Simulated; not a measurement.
# V_P in GaP (F-43m), charge −1, part 2 of 2

Wanted: the geometry of V_P at charge −1 in GaP (F-43m), and the states that it brings. We take a cell of 54 host atoms with 1 P taken out.

Plane-wave PAW DFT, r2SCAN and HSE06; relaxation and single points of a defect supercell at fixed charge in a uniform background.

So far: Starting point; Relaxation, r2SCAN.

## Step 3: Levels and charges at this geometry

Level of this step: plane-wave PAW DFT, r2SCAN; single point of a supercell at fixed charge in a uniform background; PAW set soft_1.

This run also reports how far each state near the gap is spread.

The input, qm1.semi/input.yaml:

```yaml
crystal:
  checkpoint: "../qm1.relax.run"
  host: checkpoint
total_charge: -1
basis:
  ecutwfc: 500
  xc_grid: 2
hamiltonian:
  xc: r2scan
  pseudopotentials: { kind: paw, paw: { folder: soft_1 } }
kpoints:
  mp_grid: { grid: [2, 2, 2], shift: [0.5, 0.5, 0.5] }
scf:
  occupations: { method: fixed }
  max_iter: 80
output:
  forces: true
  charged_corrections:
    epsilon: 10.68
    static_epsilon: 12.72
    defect_position: [0.583333, 0.583333, 0.25]
  eigenvalues: true
  eigenstates: { localisation: true }
checkpoint:
  read: "../qm1.relax.run"
  write: "../qm1.semi.run"
  compress: false
  write_wavefunctions: false
  write_every: 100000
```

The run is started by

```console
$ dft run input.yaml --threads 32 --pin off --max-ram 84787MiB --backend cuda --events-out ev --progress --plain --runs-dir out --max-vram 78GiB
```

Numbers of over 12 decimals in the logs are rounded to 6 here.

Log:

```text
[...]
crystal.checkpoint: the structure is that of <dir>, a `relax` run, at its step 7: its result, under r2scan at a charge of -1 e; 53 atoms read, 0 with a starting moment; crystal.structure_sha256 for this input is
[...]
device memory: the entry about to start is reckoned to put 14.5 GiB on a device that reports 165.7 GiB free (of which the cap on the GPU budget leaves the run 78.0 GiB)
GPU FFT provider: cuFFT
GPU libraries: cuBLAS 13.8.1, cuFFT 12.4.0, cuSOLVER 12.3.2
GPU matrix products: emulated (plane waves: as basis.precision tells), large ones in fixed point in workspaces of 1.00 GiB
Crystal: 53 atoms, lattice volume = 1093.658 Å³
Basis set: ecut = 500 eV, 27725 PW (Γ), exchange–correlation on 180×180×180 points (8 copies of the dense FFT grid, shifted against one another)
Bands: 294, of which v1, the nominal top of the filled ones, is band 241 counted from 1 (240 counted from 0)
Symmetry: 1 space group operations
[...]
k-points: 4 of 8 (time reversal used)
[...]
Stability of the state it starts from, as read at its close in the unpolarized treatment: not read negative (Ritz values of 1 − χ₀K, real part plus size of imaginary part, from 0.93 to 1.2, by its mixing steps under no symmetry)
[...]
GPU buffer pool allocated for 729000 grid points (all kernels)
GPU transforms: local potential and band sums: pruned to the plane-wave sphere, on 90×90×90
[...]
SCF iter   1: F=—  HF=-122092.553573 eV  |Δ(HF+E_count)|=         —  Δρ=1.09e-6  dr2=1.52e-8  dr2_τ=1.02e-10  Hψ=2914
[...]
SCF iter   2: F=-122092.553573 eV  HF=-122092.553573 eV  |Δ(HF+E_count)|=   7.81e-9  Δρ=7.32e-7  dr2=7.07e-9  dr2_τ=4.05e-11  Hψ=2641
SCF 1 converged in 2 iterations: F = -122092.553573 eV  dr2 = 7.07e-9
[...]
SCF converged after 2 iterations
Free energy (F): -122092.553573 eV
[...]
Internal energy: -122092.553573 eV  (E = F + TS)
E sigma→0 (E₀):  -122092.553573 eV
Fermi energy:    7.834220 eV
[...]
--- Forces (eV/Å), atoms counted from 1 ---
  atom   1  Ga     0.00313931     0.00031300    -0.00335489
  atom   2  P     -0.00033542     0.00005468    -0.00036225
  [... 4 atoms left out ...]
  [... 47 more lines of this table ...]
  max |Σ_I F_I| component: 4.70e-4 eV/Å
--- Charged-cell corrections in eV (Makov–Payne, q = -1.000 e, ε = 10.680 of the electrons, 12.720 with the ions) ---
[...]
E_corr1          = +0.188986  (monopole, q²α_M/2εL)
  F Makov-Payne    = n/a  (the rows are of the electrons' constant alone; dft place-levels tells what screens the charge)
[...]
--- Band table (eV) ---
[...]
```

Elapsed: 2.9 s, on 1 × NVIDIA GB200 with 32 threads of Arm Neoverse V2, shared host; peak memory 2 GiB; 26 s of CPU time.

States next to the filling edge at the first k-point, on the run's own zero (eigenstates.tsv). The participation number counts the atoms that a state is spread over, of 53; bands count from 0.

```csv
spin,band,energy (eV),occupation,participation,largest share on,share
both,235,5.827,2.00,46.0,P6,0.03
both,236,5.968,2.00,37.2,P22,0.05
both,237,5.968,2.00,37.2,P6,0.05
both,238,6.441,2.00,37.5,P4,0.04
both,239,6.441,2.00,37.5,P18,0.04
both,240,7.834,2.00,8.0,Ga50,0.31
both,241,8.400,0.00,10.2,Ga44,0.20
both,242,8.405,0.00,10.2,Ga32,0.25
both,243,8.836,0.00,46.8,Ga25,0.03
both,244,8.899,0.00,51.5,Ga32,0.03
both,245,8.900,0.00,51.5,Ga48,0.03
```

Under r2SCAN at the first k-point of a 2×2×2 shifted mesh, the highest filled state is spread over 8 of 53 atoms, and the lowest empty one, 0.57 eV above it, is spread over 10 of 53 atoms.

## Step 4: Single point, HSE06

Exact exchange opens the gap and lessens the self-interaction that spreads bound carriers; this run is a single point, since a relaxation would cost many times more. This run also reports how far each state near the gap is spread.

qm1.hybm/input.yaml, as its differences from qm1.semi/input.yaml of step 3:

```diff
@@ -5,6 +5,6 @@
 basis:
-  ecutwfc: 500
+  ecutwfc: 420
   xc_grid: 2
 hamiltonian:
-  xc: r2scan
+  xc: hse06
   pseudopotentials: { kind: paw, paw: { folder: soft_1 } }
@@ -24,4 +24,3 @@
 checkpoint:
-  read: "../qm1.relax.run"
-  write: "../qm1.semi.run"
+  write: "../qm1.hybm.run"
   compress: false
```

Log:

```text
[...]
davidson cushion auto → on  (no smearing: the cushion is to keep the highest requested band from converging to the state above it; pin scf.eigensolver.cushion to override)
[...]
Crystal: 53 atoms, lattice volume = 1093.658 Å³
Basis set: ecut = 420 eV, 21331 PW (Γ), exchange–correlation on 160×160×160 points (8 copies of the dense FFT grid, shifted against one another)
Bands: 294, of which v1, the nominal top of the filled ones, is band 241 counted from 1 (240 counted from 0)
Symmetry: 1 space group operations
[...]
k-points: 4 of 8 (time reversal used)
[...]
SCF iter   1: F=—  HF=-121803.356818 eV  |Δ(HF+E_count)|=         —  Δρ=3.99e-2  dr2=1.68e1  Hψ=3655
[...]
SCF iter   2: F=—  HF=-121801.825383 eV  |Δ(HF+E_count)|=    1.53e0  Δρ=2.30e-2  dr2=3.47e0  Hψ=3698
[...]
SCF 4 converged in 3 iterations: F = -121828.773973 eV  dr2 = 1.03e-8
[...]
hybrid SCF converged: 3 outer / 18 inner (+11 warm-up), last move |dexx| = 3.05e-8 eV, tail = 2.19e-8 eV
Stability not checked: this state was not tested for a lower state beside it, because the functional holds exact exchange (a hybrid, or Hartree-Fock), whose exchange loop this test does not read (fock_operator; see scf.lower_state_search)
Free energy (F): -121828.773973 eV
[...]
Internal energy: -121828.773973 eV  (E = F + TS)
E sigma→0 (E₀):  -121828.773973 eV
Fermi energy:    7.934005 eV
[...]
--- Forces (eV/Å), atoms counted from 1 ---
  atom   1  Ga     0.00576403     0.00292316    -0.00347188
  atom   2  P     -0.00168170    -0.00113860     0.00084269
  [... 4 atoms left out ...]
  [... 47 more lines of this table ...]
  max |Σ_I F_I| component: 1.77e-5 eV/Å
[...]
E_corr1          = +0.188986  (monopole, q²α_M/2εL)
[...]
--- Band table (eV) ---
[...]
```

It took 24 s on 1 × NVIDIA GB200 with 32 threads; peak memory 4.1 GiB.

In the SCF lines HF is the Harris–Foulkes energy and dr2 the Hartree energy of the density residual, in eV; the loop may stop once dr2 is under the threshold and the program's other checks hold. Hψ counts applications of the Hamiltonian.

Under HSE06 at a 2×2×2 shifted mesh the largest force component on this structure is 0.02 eV/Å.

Under HSE06 at the first k-point of a 2×2×2 shifted mesh, the highest filled state is spread over 8 of 53 atoms, and the lowest empty one, 0.62 eV above it, is spread over 10 of 53 atoms.

From the caveats of place-levels on the HSE06 run of this state at a 2×2×2 shifted mesh, each cut to its opening words:

- charge −1: how wide its charge is, is not read beside other atoms or cores, and a band state would take no correction

## Step 5: Summary of results

```
charge                                                                 : −1
total moment                                                           : none, the run has no spin polarisation
energy gained in the first finished relaxation of this state as set up : 1.34 eV, from the randomly displaced start
largest displacement from the ideal sites (r2SCAN)                     : 0.32 Å
atoms nearest to the centre (r2SCAN)                                   : Ga 2.04, Ga 2.04, Ga 2.05, Ga 2.24, P 3.79, P 3.79, P 3.79, P 3.79, P 3.80, P 3.80, P 3.80, P 3.80, P 3.80, P 3.84 Å
correction by place-levels, image charge and alignment (HSE06)         : 0.35 eV
highest filled state at the first k-point (r2SCAN, 2×2×2 shifted mesh) : spread over 8 of 53 atoms
lowest empty state at the first k-point (r2SCAN, 2×2×2 shifted mesh)   : 0.57 eV above it, spread over 10 of 53 atoms
highest filled state at the first k-point (HSE06, 2×2×2 shifted mesh)  : spread over 8 of 53 atoms
lowest empty state at the first k-point (HSE06, 2×2×2 shifted mesh)    : 0.62 eV above it, spread over 10 of 53 atoms
```

What this shows: At charge −1 the cell relaxes by 1.34 eV from its start (a figure that depends in part on that start) in its first finished relaxation; after the last one (r2SCAN) atoms stand up to 0.32 Å from the ideal sites; at the first k-point (r2SCAN, 2×2×2 shifted mesh) the highest filled state is spread over 8 of 53 atoms and the lowest empty one lies 0.57 eV above it. place-levels (HSE06) holds charge −1 at 0 μB, and puts (0/−1) at 1.45 eV above the valence top, with a gap of 2.29 eV. The energy fell by 1.337 eV from the randomly displaced start; against the sites as typed, Ga44 ends farthest off, by 0.32 Å, once the mean shift is taken out. Filled and empty levels lie under 1 eV apart, and no spin-polarised run was made, so a triplet could lie lower. Limits (r2SCAN results): r2SCAN makes the gap too small and tends to spread out bound carriers.

[Logs are printed without paths, hosts, clocks, repeated set-up lines and the standing remarks that a program may print on its own settings, such as how far it seeks lower states.]

[Hosts, paths, dates, database ids (printed as entryN), source tags and the programs' standing remarks are cut or masked in the printed files.]

[A defect's name tells the site on which it was built; relaxed atoms can leave that site.]

[For some hosts the program warned that the k-mesh of the response run may be too coarse for force constants and the static dielectric constant; such warnings are not shown here.]
